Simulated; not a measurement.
# MgO (Fm-3m): P_O, q = −1, part 2 of 2

Aim: the structure, spin and electronic states of P_O in MgO (Fm-3m) with charge −1. The model is a cell of 54 host atoms with 1 O taken out and 1 P put in.

Plane-wave PAW DFT, r2SCAN; relaxation and single points of a defect supercell at fixed charge in a uniform background.

So far: Set-up; Geometry, r2SCAN.

## Step 3: Single point on the relaxed structure

Level of this step: plane-wave PAW DFT, r2SCAN; single point of a charged defect supercell on the structure relaxed with r2SCAN; PAW set soft_1.

Defect states can disperse in a cell of this size, so the energy is taken again at a 2×2×2 shifted mesh, on the relaxed structure. This run also reports how far each state near the gap is spread.

The sampling is now a 2×2×2 shifted mesh.

Input file qm1.point/input.yaml:

```yaml
crystal:
  checkpoint: "../qm1.relax.run"
  host: checkpoint
total_charge: -1
basis:
  ecutwfc: 500
  xc_grid: 2
hamiltonian:
  xc: r2scan
  pseudopotentials: { kind: paw, paw: { folder: soft_1 } }
kpoints:
  mp_grid: { grid: [2, 2, 2], shift: [0.5, 0.5, 0.5] }
scf:
  occupations: { method: fermi_dirac, width: 0.01 }
  max_iter: 100
output:
  forces: true
  eigenvalues: true
  charged_corrections:
    epsilon: 3.24
    static_epsilon: 10.37
    defect_position: [0.5, 0.5, 0.5]
  eigenstates: { localisation: true }
  populations: true
  band_densities: [{ bands: [v1, v1] }, { bands: [c1, c1] }]
  write_density: true
  write_potential: true
  volumetric_format: npy
checkpoint:
  read: "../qm1.relax.run"
  write: "../qm1.point.run"
  compress: false
  write_wavefunctions: false
  write_every: 100000
```

Started as:

```sh
dft run input.yaml --threads 4 --pin off --max-ram 7536MiB --backend cpu --events-out ev --progress --plain --runs-dir out
```

Numbers of over 12 decimals in the logs are rounded to 6 here.

The program printed:

```text
[...]
crystal.checkpoint: the structure is that of <dir>, a `relax` run, at its step 6: its result, under r2scan at a charge of -1 e; 54 atoms read, 0 with a starting moment; crystal.structure_sha256 for this input is
[...]
Crystal: 54 atoms, lattice volume = 502.776 Å³
Basis set: ecut = 500 eV, 12675 PW (Γ), exchange–correlation on 144×144×144 points (8 copies of the dense FFT grid, shifted against one another)
Bands: 270, of which v1, the nominal top of the filled ones, is band 216 counted from 1 (215 counted from 0)
Symmetry: 1 space group operations
[...]
k-points: 4 of 8 (time reversal used)
[...]
SCF iter   6: F=-67626.984888 eV  HF=-67626.984888 eV  |F-HF|=1.99e-8  |Δ(HF+E_count)|=   4.23e-7  Δρ=5.22e-6  dr2=7.38e-8  dr2_τ=1.21e-8  ethr=2.31e-11  ⟨swp⟩=13.0  Hψ=8112  notcnv=0
SCF 1 converged in 6 iterations: F = -67626.984888 eV  dr2 = 7.38e-8
[...]
SCF converged after 6 iterations
Free energy (F): -67626.984888 eV
[...]
Internal energy: -67626.984888 eV  (E = F + TS)
E sigma→0 (E₀):  -67626.984888 eV
Fermi energy:    12.250703 eV
[...]
--- Forces (eV/Å), atoms counted from 1 ---
  atom   1  Mg    -0.00005781     0.00017169    -0.00015601
  atom   2  O     -0.00034538     0.00051153     0.00013232
  [... 9 atoms left out ...]
  atom  12  O     -0.01093420    -0.00153051     0.01078226
  [... 3 atoms left out ...]
  atom  16  O     -0.01336838     0.01326472    -0.00030232
  [... 11 atoms left out ...]
  atom  28  P      0.00002932    -0.00035843    -0.00008332
  atom  29  Mg    -0.00477825    -0.00299347    -0.00451350
  [... 3 atoms left out ...]
  atom  33  Mg    -0.00812079    -0.00424630    -0.00278472
  atom  34  O     -0.00750642    -0.00411471    -0.00729678
  atom  35  Mg     0.00474413     0.00787007     0.00438569
  [... 9 atoms left out ...]
  atom  45  Mg    -0.00528968    -0.00805105    -0.00463487
  [... 1 atom left out ...]
  atom  47  Mg     0.00777465     0.00440943     0.00308838
  [... 3 atoms left out ...]
  atom  51  Mg     0.00427309     0.00294169     0.00396661
  [... 3 atoms left out ...]
  max |Σ_I F_I| component: 1.63e-2 eV/Å
--- Charged-cell corrections in eV (Makov–Payne, q = -1.000 e, ε = 3.240 of the electrons, 10.370 with the ions) ---
[...]
E_corr1          = +0.807157  (monopole, q²α_M/2εL)
  F Makov-Payne    = n/a  (the rows are of the electrons' constant alone; dft place-levels tells what screens the charge)
[...]
--- Band table (eV) ---
[...]
[... further k-points left out ...]
--- Löwdin populations: 54 sites ---
  site symbol       q [e]
     0     Mg      8.4288
     1      O      7.4302
  [... 9 atoms left out ...]
    11      O      7.4343
  [... 3 atoms left out ...]
    15      O      7.4343
  [... 11 atoms left out ...]
    27      P      7.0829
    28     Mg      8.4561
  [... 3 atoms left out ...]
    32     Mg      8.4561
    33      O      7.4342
    34     Mg      8.4561
  [... 9 atoms left out ...]
    44     Mg      8.4561
  [... 1 atom left out ...]
    46     Mg      8.4561
  [... 3 atoms left out ...]
    50     Mg      8.4561
  [... 3 atoms left out ...]
  spilling = 0.008689 (of n_electrons = 432.000000)
--- Band densities, each state counted as filled ---
  window                                       electrons  max residual (eV)  cut levels
  bands: [v1, v1]                               2.000000             2.2e-9           0
  bands: [c1, c1]                               2.000000             1.4e-4           0
```

It took 68 s on 4 threads of Arm Neoverse V1, shared host; peak memory 3.4 GiB.

Reading the cycles: dr2 is the Hartree energy of the density residual (eV), the measure of convergence; HF is the Harris–Foulkes estimate of the energy, which meets the free energy F at convergence.

Under r2SCAN at a 2×2×2 shifted mesh the largest force component on this structure is 0.01 eV/Å.

States next to the filling edge at the first k-point, on the run's own zero (eigenstates.tsv). The participation number counts the atoms that a state is spread over, of 54; bands count from 0.

```
spin  band  energy (eV)  occupation  participation  largest share on  share
both   210        7.517        2.00           17.7               O26   0.10
both   211        7.681        2.00           25.7               O26   0.06
both   212        7.681        2.00           25.7               O10   0.06
both   213       10.158        2.00            3.9               P28   0.49
both   214       10.348        2.00            4.0               P28   0.48
both   215       10.350        2.00            4.0               P28   0.48
both   216       14.146        0.00           52.3                O6   0.02
both   217       15.988        0.00           53.0                O2   0.03
both   218       16.442        0.00           47.8               P28   0.04
both   219       16.558        0.00           48.2               P28   0.04
both   220       16.559        0.00           48.2               P28   0.04
```

Under r2SCAN at the first k-point of a 2×2×2 shifted mesh, the highest filled state is spread over 4 of 54 atoms, and the lowest empty one, 3.80 eV above it, is spread over 52 of 54 atoms.

Valence electrons by atom (Löwdin), nearest atoms first, with the excess over far atoms of the same element, which can also hold differences between inequivalent host sites (the log counts sites from 0):

```
atom  distance from the centre (Å)  electrons  excess
 P28                          0.00      7.083       -
Mg35                          2.24      8.456   0.020
Mg33                          2.25      8.456   0.020
Mg29                          2.25      8.456   0.020
Mg51                          2.25      8.456   0.020
Mg47                          2.25      8.456   0.020
Mg45                          2.25      8.456   0.020
 O16                          3.06      7.434   0.004
```

Smooth density of the highest filled band in the ac plane at fractional y = 0.500, through the centre, with atoms of O and P within 0.45 Å of it.

Ten even steps from '0' (0.00 Å⁻³) to '9' (0.21 Å⁻³), each cell a mean:
```
0000000000000000000000000
0011000000000000000000000
0024000000001000000000000
0002420000001100000000000
0000551000001100000000000
0000120000000000000000000
0000000001100000000000000
0000000012321000000000000
0000000125652100000000000
0000000126995200000000000
0000000014774110000000000
0000100002330021000010000
0000000000111364200000000
0000000000013798410000000
0000000000002587420000000
0000000000001244310000000
0000000000000011100000000
0000000000000000000000000
0000000000001000000241000
0000000000001100000263000
0000000000001000000013310
0000000000000000000001310
0000000000000000000000000
0000000000000000000000000
```
Columns run along a (8.9 Å), rows up along c (8.9 Å). Atoms in or near the plane, at fractional coordinates: O at (0.17, 0.17), O at (0.16, 0.50), O at (0.16, 0.84), O at (0.50, 0.16), P at (0.50, 0.50), O at (0.50, 0.84), O at (0.84, 0.16), O at (0.84, 0.50), O at (0.83, 0.83).

Smooth density of the lowest empty band in the ac plane at fractional y = 0.500, through the centre, with atoms of O and P within 0.45 Å of it.

Ten steps, logarithmic in the rise over the least value, from '0' (0.000 Å⁻³) to '9' (0.053 Å⁻³), each cell a mean:
```
1001345543100123333233432
1145334542254213321332343
2278733443378622322687334
4258962343279852332699723
4436763133136761343389833
4542332012102431344336632
4554210001100002345432113
4444421000100012344443333
3333332012321001233333333
2133211013444210111232233
1267620003444431001477412
1169851002442342000489730
1137873000233343100168850
2213552010124454200125530
3332222222012343201222212
3333444432100111101234444
4222345543100000000124555
4124234543121011100112455
4258743442366312221465344
4259973343378732332478623
4337985233169962443279842
3432564133226751355336740
2343211233311221355532210
1233444443211112344443211
```
Columns run along a (8.9 Å), rows up along c (8.9 Å). Atoms in or near the plane, at fractional coordinates: O at (0.17, 0.17), O at (0.16, 0.50), O at (0.16, 0.84), O at (0.50, 0.16), P at (0.50, 0.50), O at (0.50, 0.84), O at (0.84, 0.16), O at (0.84, 0.50), O at (0.83, 0.83).

Electrostatic potential energy in the ac plane at fractional y = 0.500, through the centre, with atoms of O and P within 0.45 Å of it. With pseudopotentials it is smooth inside the atoms' cores, unlike the true potential.

Ten even steps from '_' (-33 eV) to '@' (13 eV), each cell a mean:
```
@@@@@@@@@@@@@@@@@@@@@@@@@@@@@@@@@@@@@@@@@@@@@@@@@@
@@@@##**%%@@@@@@@@@@%%****@@@@@@@@@@@@%%##@@@@@@@@
@@@@==..::##@@@@@@@@##::..==%%@@@@@@%%--..==%%@@@@
@@@@++____--%%@@@@@@%%::____++@@@@@@@@==____==@@@@
@@@@%%==..::##@@@@@@@@##::..--@@@@@@@@##::__::##@@
@@@@@@@@****%%@@@@@@@@@@%%**##@@@@@@@@@@##++++%%@@
@@@@@@@@@@@@@@@@@@@@@@@@@@@@@@@@@@@@@@@@@@@@@@@@@@
@@@@@@@@@@@@@@@@@@@@@@@@@@@@@@@@@@@@@@@@@@@@@@@@@@
@@@@@@@@@@@@@@@@@@@@@@%%@@@@@@@@@@@@@@@@@@@@@@@@@@
@@@@%%##@@@@@@@@@@@@**==++%%@@@@@@@@@@%%##%%@@@@@@
@@@@==::--%%@@@@@@%%--____::##@@@@@@@@++::--##@@@@
@@@@==____--@@@@@@@@++______--%%@@@@@@++____::%%@@
@@@@##--__::##@@@@@@%%::____..##@@@@@@%%--__..**@@
@@@@@@%%++==%%@@@@@@@@##==..::##@@@@@@@@%%++==##@@
@@@@@@@@@@@@@@@@@@@@@@@@%%####%%@@@@@@@@@@@@@@@@@@
@@@@@@@@@@@@@@@@@@@@@@@@@@@@@@@@@@@@@@@@@@@@@@@@@@
@@@@@@@@@@@@@@@@@@@@@@@@@@@@@@@@@@@@@@@@@@@@@@@@@@
@@@@%%##%%@@@@@@@@@@@@%%@@@@@@@@@@@@@@@@%%@@@@@@@@
@@@@++::::##@@@@@@@@##----**@@@@@@@@@@++--==%%@@@@
@@@@**..__::%%@@@@@@##::__..##@@@@@@@@++____--%%@@
@@@@%%==__..**@@@@@@@@==____--@@@@@@@@%%::__..**@@
@@@@@@%%++==##@@@@@@@@%%++--==@@@@@@@@@@##==--##@@
@@@@@@@@@@@@@@@@@@@@@@@@@@%%@@@@@@@@@@@@@@@@%%@@@@
@@@@@@@@@@@@@@@@@@@@@@@@@@@@@@@@@@@@@@@@@@@@@@@@@@
```
Columns run along a (8.9 Å; values clipped at the 3rd and 97th percentile), rows up along c (8.9 Å). Atoms in or near the plane, at fractional coordinates: O at (0.17, 0.17), O at (0.16, 0.50), O at (0.16, 0.84), O at (0.50, 0.16), P at (0.50, 0.50), O at (0.50, 0.84), O at (0.84, 0.16), O at (0.84, 0.50), O at (0.83, 0.83).

From the caveats of place-levels on the r2SCAN run of this state at a 2×2×2 shifted mesh, each cut to its opening words:

- charge −1: its alignment with the host at atomic sites is doubtful: the cell is too small to show whether the defect's potential has decayed: take a larger one

## Step 4: Outcome

```json
{
  "charge": "−1",
  "total moment": "none, the run has no spin polarisation",
  "energy gained in the first finished relaxation of this state as set up": "2.61 eV, from the randomly displaced start",
  "largest displacement from the ideal sites": "0.14 Å",
  "neighbours of P28": "Mg 2.25, Mg 2.25, Mg 2.25, Mg 2.25, Mg 2.25, Mg 2.25 Å",
  "correction by place-levels, image charge and alignment (r2SCAN)": "0.04 eV",
  "move of P28 off its site": "0.00 Å",
  "highest filled state at the first k-point": "spread over 4 of 54 atoms",
  "lowest empty state at the first k-point": "3.80 eV above it, spread over 52 of 54 atoms"
}
```

What this shows: At charge −1 the cell relaxes by 2.61 eV from its start (a figure that depends in part on that start) in its first finished relaxation; after the last one (r2SCAN) atoms stand up to 0.14 Å from the ideal sites; at the first k-point the highest filled state is spread over 4 of 54 atoms and the lowest empty one lies 3.80 eV above it. place-levels (r2SCAN) holds charge −1 at 0 μB, and puts (0/−1) at 2.60 eV above the valence top, with a gap of 5.68 eV. The energy fell by 2.611 eV from the randomly displaced start; against the sites as typed, Mg35 ends farthest off, by 0.14 Å, once the mean shift is taken out. Against a neutral run at the same places, place-levels reads the difference in charge as narrow (1.10 Å where it is widest against the cell, wide from 1.26 Å); the carrier so read can be that of either run. Limits: the images are only 8.9 Å apart; r2SCAN makes the gap too small and tends to spread out bound carriers.

[Logs are printed without paths, hosts, clocks, repeated set-up lines and the standing remarks that a program may print on its own settings, such as how far it seeks lower states.]

[Hosts, paths, dates, database ids (printed as entryN), source tags and the programs' standing remarks are cut or masked in the printed files.]

[A defect's name tells the site on which it was built; relaxed atoms can leave that site.]

[For some hosts the program warned that the k-mesh of the response run may be too coarse for force constants and the static dielectric constant; such warnings are not shown here.]
